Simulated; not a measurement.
# V_C (site 2) in SiC (P6_3mc), charge −2, part 2 of 2

Wanted: the geometry of V_C (site 2) at charge −2 in SiC (P6_3mc), and the states that it brings. We take a cell of 108 host atoms with 1 C taken out.

Plane-wave PAW DFT, r2SCAN and PBEsol; relaxation and single points of a defect supercell at fixed charge in a uniform background.

So far. Step 2 (Relaxing the atoms, r2SCAN): Among the atoms that came to bonding distance: Si50–Si62 2.45 Å (from 3.08); Si98–Si62 2.45 Å (from 3.08); Si101–Si62 2.52 Å (from 3.08).

## Step 3: Levels and charges at this geometry

Level of this step: plane-wave PAW DFT, r2SCAN; single point of a charged defect supercell on the structure relaxed with r2SCAN; PAW set soft_1.

The relaxed structure is kept and the sampling changed to a 2×2×2 shifted mesh. This run also reports how far each state near the gap is spread.

The sampling is now a 2×2×2 shifted mesh.

Contents of qm2.point/input.yaml:

```yaml
crystal:
  checkpoint: "../qm2.relax.run"
  host: checkpoint
total_charge: -2
basis:
  ecutwfc: 500
  xc_grid: 2
hamiltonian:
  xc: r2scan
  pseudopotentials: { kind: paw, paw: { folder: soft_1 } }
kpoints:
  mp_grid: { grid: [2, 2, 2], shift: [0.5, 0.5, 0.5] }
scf:
  occupations: { method: fermi_dirac, width: 0.01 }
  max_iter: 80
output:
  forces: true
  eigenvalues: true
  charged_corrections:
    epsilon: [7.09, 7.09, 7.35]
    static_epsilon: [10.43, 10.43, 10.95]
    defect_position: [0.666667, 0.666667, 0.374367]
  eigenstates: { localisation: true }
  populations: true
checkpoint:
  read: "../qm2.relax.run"
  write: "../qm2.point.run"
  compress: false
  write_wavefunctions: false
  write_every: 100000
```

Started as:

```bash
dft run input.yaml --threads 8 --pin off --max-ram 15073MiB --backend cpu --events-out ev --progress --plain --runs-dir out
```

Numbers of over 12 decimals in the logs are rounded to 6 here.

The program printed:

```text
[...]
crystal.checkpoint: the structure is that of <dir>, a `relax` run, at its step 10: its result, under r2scan at a charge of -2 e; 107 atoms read, 0 with a starting moment; crystal.structure_sha256 for this input is
[...]
Crystal: 107 atoms, lattice volume = 1116.095 Å³
Basis set: ecut = 500 eV, 28399 PW (Γ), exchange–correlation on 144×144×240 points (8 copies of the dense FFT grid, shifted against one another)
Bands: 322, of which v1, the nominal top of the filled ones, is band 215 counted from 1 (214 counted from 0)
Symmetry: 1 space group operations
[...]
k-points: 4 of 8 (time reversal used)
[...]
SCF iter   6: F=-47852.413840 eV  HF=-47852.413840 eV  |F-HF|=1.55e-8  |Δ(HF+E_count)|=   9.29e-8  Δρ=2.72e-6  dr2=7.35e-8  dr2_τ=3.76e-9  ethr=2.33e-11  ⟨swp⟩=9.0  Hψ=6732  notcnv=0
SCF 1 converged in 6 iterations: F = -47852.413840 eV  dr2 = 7.35e-8
[...]
SCF converged after 6 iterations
Free energy (F): -47852.413840 eV
[...]
Internal energy: -47852.413840 eV  (E = F + TS)
E sigma→0 (E₀):  -47852.413840 eV
Fermi energy:    11.581929 eV
[...]
--- Forces (eV/Å), atoms counted from 1 ---
  atom   1  Si     0.05147640    -0.02916599     0.03523833
  atom   2  Si    -0.04875467     0.03224794     0.03593644
  [... 29 atoms left out ...]
  atom  32  C      0.06048248    -0.01815537    -0.03171528
  [... 17 atoms left out ...]
  atom  50  Si    -0.12812086    -0.10845392    -0.03496084
  [... 11 atoms left out ...]
  atom  62  Si     0.01924420    -0.01109551    -0.11973208
  [... 5 atoms left out ...]
  atom  68  C     -0.02617269    -0.11414687     0.02816688
  [... 1 atom left out ...]
  atom  70  C      0.09687609    -0.04697234    -0.05145477
  [... 9 atoms left out ...]
  atom  80  C      0.08543148     0.06726754     0.04941750
  [... 11 atoms left out ...]
  atom  92  C      0.04824230    -0.02800927    -0.02300923
  [... 5 atoms left out ...]
  atom  98  Si     0.03359569     0.16123937    -0.01035202
  [... 2 atoms left out ...]
  atom 101  Si    -0.01812522     0.01899558     0.07815904
  [... 4 atoms left out ...]
  atom 106  C     -0.02872156    -0.01237147    -0.02652246
  [... 1 atom left out ...]
  max |Σ_I F_I| component: 5.34e-2 eV/Å
[...]
F Makov-Payne    = n/a  (the rows are of the electrons' constant alone; dft place-levels tells what screens the charge)
[...]
--- Band table (eV) ---
[...]
[... further k-points left out ...]
--- Löwdin populations: 107 sites ---
  site symbol       q [e]
     0     Si      2.9448
     1     Si      2.9297
  [... 29 atoms left out ...]
    31      C      4.9492
  [... 17 atoms left out ...]
    49     Si      3.3462
  [... 11 atoms left out ...]
    61     Si      3.5017
  [... 5 atoms left out ...]
    67      C      4.9824
  [... 1 atom left out ...]
    69      C      4.9629
  [... 9 atoms left out ...]
    79      C      4.9827
  [... 11 atoms left out ...]
    91      C      4.9493
  [... 5 atoms left out ...]
    97     Si      3.3457
  [... 2 atoms left out ...]
   100     Si      3.4029
  [... 4 atoms left out ...]
   105      C      4.9563
  [... 1 atom left out ...]
  spilling = 0.010517 (of n_electrons = 430.000000)
```

It took 2.9 min on 8 threads of Arm Neoverse N1, shared host; peak memory 8 GiB.

Reading the cycles: dr2 is the Hartree energy of the density residual (eV), the measure of convergence; HF is the Harris–Foulkes estimate of the energy, which meets the free energy F at convergence.

Under r2SCAN at a 2×2×2 shifted mesh the largest force component on this structure is 0.16 eV/Å, so it isn't at rest in these settings.

From eigenstates.tsv, first k-point; energies on the run's zero. The participation number counts the atoms that a state is spread over, of 107; bands count from 0.

```csv
spin,band,energy (eV),occupation,participation,largest share on,share
both,209,8.778,2.00,68.4,C20,0.04
both,210,8.918,2.00,59.8,C44,0.04
both,211,8.945,2.00,49.3,C70,0.08
both,212,9.044,2.00,64.7,C68,0.05
both,213,10.628,2.00,11.5,Si50,0.17
both,214,10.765,2.00,12.8,Si101,0.20
both,215,12.100,0.00,89.4,Si99,0.02
both,216,12.161,0.00,86.7,Si62,0.02
both,217,12.354,0.00,70.3,Si62,0.04
both,218,12.444,0.00,85.3,Si28,0.02
both,219,12.679,0.00,76.9,Si62,0.04
```

Under r2SCAN at the first k-point of a 2×2×2 shifted mesh, the highest filled state is spread over 13 of 107 atoms, and the lowest empty one, 1.33 eV above it, is spread over 89 of 107 atoms.

Valence electrons by atom (Löwdin), nearest atoms first, with the excess over far atoms of the same element, which can also hold differences between inequivalent host sites (the log counts sites from 0):

```csv
atom,distance from the centre (Å),electrons,excess
Si62,1.23,3.502,0.546
Si98,1.85,3.346,0.390
Si50,1.85,3.346,0.390
Si101,1.87,3.403,0.447
C70,3.00,4.963,-0.025
C32,3.00,4.949,-0.038
C92,3.01,4.949,-0.038
C80,3.04,4.983,-0.005
```

## Step 4: Single point on the relaxed structure, PBEsol

PBEsol on the same structure is run to see how far the result rests on the functional, though not on the errors that semilocal functionals share. This run also reports how far each state near the gap is spread.

qm2.pbesol/input.yaml, as its differences from qm2.point/input.yaml of step 3:

```diff
@@ -5,7 +5,7 @@
 basis:
-  ecutwfc: 500
+  ecutwfc: 420
   xc_grid: 2
 hamiltonian:
-  xc: r2scan
-  pseudopotentials: { kind: paw, paw: { folder: soft_1 } }
+  xc: pbesol
+  pseudopotentials: { kind: paw, paw: { folder: soft_1 }, xc_functional: pbe }
 kpoints:
@@ -25,4 +25,3 @@
 checkpoint:
-  read: "../qm2.relax.run"
-  write: "../qm2.point.run"
+  write: "../qm2.pbesol.run"
   compress: false
```

The program printed:

```text
[...]
Crystal: 107 atoms, lattice volume = 1116.095 Å³
Basis set: ecut = 420 eV, 21747 PW (Γ), exchange–correlation on 128×128×216 points (8 copies of the dense FFT grid, shifted against one another)
Bands: 322, of which v1, the nominal top of the filled ones, is band 215 counted from 1 (214 counted from 0)
Symmetry: 1 space group operations
[...]
k-points: 4 of 8 (time reversal used)
[...]
SCF iter   1: F=—  HF=-46709.124284 eV  |F-HF|=—  |Δ(HF+E_count)|=         —  Δρ=1.29e-1  dr2=2.29e2  ethr=3.10e-3  ⟨swp⟩=6.0  Hψ=5927  notcnv=0  defer=303
[...]
SCF iter   8: F=-46636.930917 eV  HF=-46636.930917 eV  |F-HF|=7.94e-9  |Δ(HF+E_count)|=   1.24e-7  Δρ=2.10e-6  dr2=5.92e-8  ethr=2.33e-11  ⟨swp⟩=17.5  Hψ=10353  notcnv=0
SCF 1 converged in 8 iterations: F = -46636.930917 eV  dr2 = 5.92e-8
[...]
SCF converged after 8 iterations
Free energy (F): -46636.930917 eV
[...]
[... 5 atoms left out ...]
  atom  98  Si     0.09782216     0.09062576     0.04693641
  [... 2 atoms left out ...]
  atom 101  Si     0.11431992    -0.05895256     0.10351560
[...]
atom 106  C     -0.07911127    -0.03529206    -0.07674489
  [... 1 atom left out ...]
  max |Σ_I F_I| component: 2.67e-5 eV/Å
[...]
--- Band table (eV) ---
[...]
[... further k-points left out ...]
--- Löwdin populations: 107 sites ---
  site symbol       q [e]
     0     Si      3.0122
     1     Si      2.9972
[...]
31      C      4.8892
[...]
49     Si      3.3870
[...]
61     Si      3.5330
[...]
67      C      4.9214
  [... 1 atom left out ...]
    69      C      4.9023
[...]
79      C      4.9217
  [... 11 atoms left out ...]
    91      C      4.8893
  [... 5 atoms left out ...]
    97     Si      3.3866
  [... 2 atoms left out ...]
   100     Si      3.4368
  [... 4 atoms left out ...]
   105      C      4.8969
  [... 1 atom left out ...]
  spilling = 0.009936 (of n_electrons = 430.000000)
[key lines of the parts left out:]
Fermi energy:    11.312023 eV
```

Elapsed: 2.1 min, on 8 threads; peak memory 6.2 GiB.

Under PBEsol at a 2×2×2 shifted mesh the largest force component on this structure is 0.36 eV/Å, so it isn't at rest in these settings.

Under PBEsol at the first k-point of a 2×2×2 shifted mesh, the highest filled state is spread over 14 of 107 atoms, and the lowest empty one, 1.05 eV above it, is spread over 90 of 107 atoms.

From the caveats of place-levels on the r2SCAN run of this state at a 2×2×2 shifted mesh, each cut to its opening words:

- charge −2: it parts from the run at its places by a charge that spreads by about 1.5 Å along one vector (1.4 Å or more is wide), by its potential at epsilon [7.09, 7.09, [...]

## Step 5: Outcome

* charge: −2
* total moment: none, the run has no spin polarisation
* energy gained in the first finished relaxation of this state as set up: 5.03 eV, from the randomly displaced start
* largest displacement from the ideal sites (r2SCAN): 0.66 Å
* atoms nearest to the centre (r2SCAN): Si 1.23, Si 1.85, Si 1.85, Si 1.87, C 3.00, C 3.00, C 3.01, C 3.04, C 3.04 Å
* highest filled state at the first k-point (r2SCAN, 2×2×2 shifted mesh): spread over 13 of 107 atoms
* lowest empty state at the first k-point (r2SCAN, 2×2×2 shifted mesh): 1.33 eV above it, spread over 89 of 107 atoms
* highest filled state at the first k-point (PBEsol, 2×2×2 shifted mesh): spread over 14 of 107 atoms
* lowest empty state at the first k-point (PBEsol, 2×2×2 shifted mesh): 1.05 eV above it, spread over 90 of 107 atoms

**Reading.** At charge −2 the cell relaxes by 5.03 eV from its start (a figure that depends in part on that start) in its first finished relaxation; after the last one (r2SCAN) atoms stand up to 0.66 Å from the ideal sites; at the first k-point (r2SCAN, 2×2×2 shifted mesh) the highest filled state is spread over 13 of 107 atoms and the lowest empty one lies 1.33 eV above it. place-levels (r2SCAN) holds charge −2 at 0 μB (lowest) and 2 μB (0.35 eV over the lowest), and puts (−1/−2) at 2.36 eV above the valence top, with a gap of 2.37 eV. The energy fell by 5.029 eV from the randomly displaced start; against the sites as typed, Si62 ends farthest off, by 0.66 Å, once the mean shift is taken out. Under r2SCAN at a 2×2×2 shifted mesh the largest force component on this structure is 0.16 eV/Å, so it isn't at rest in these settings. Against a neutral run at the same places, place-levels reads the difference in charge as wide (1.47 Å where it is widest against the cell, wide from 1.39 Å); the carrier so read can be that of either run. What this leaves open (r2SCAN results): r2SCAN makes the gap too small and tends to spread out bound carriers; force components of up to 0.16 eV/Å remain in a run at the final settings.

[Logs are printed without paths, hosts, clocks, repeated set-up lines and the standing remarks that a program may print on its own settings, such as how far it seeks lower states.]

[Hosts, paths, dates, database ids (printed as entryN), source tags and the programs' standing remarks are cut or masked in the printed files.]

[A defect's name tells the site on which it was built; relaxed atoms can leave that site.]

[For some hosts the program warned that the k-mesh of the response run may be too coarse for force constants and the static dielectric constant; such warnings are not shown here.]
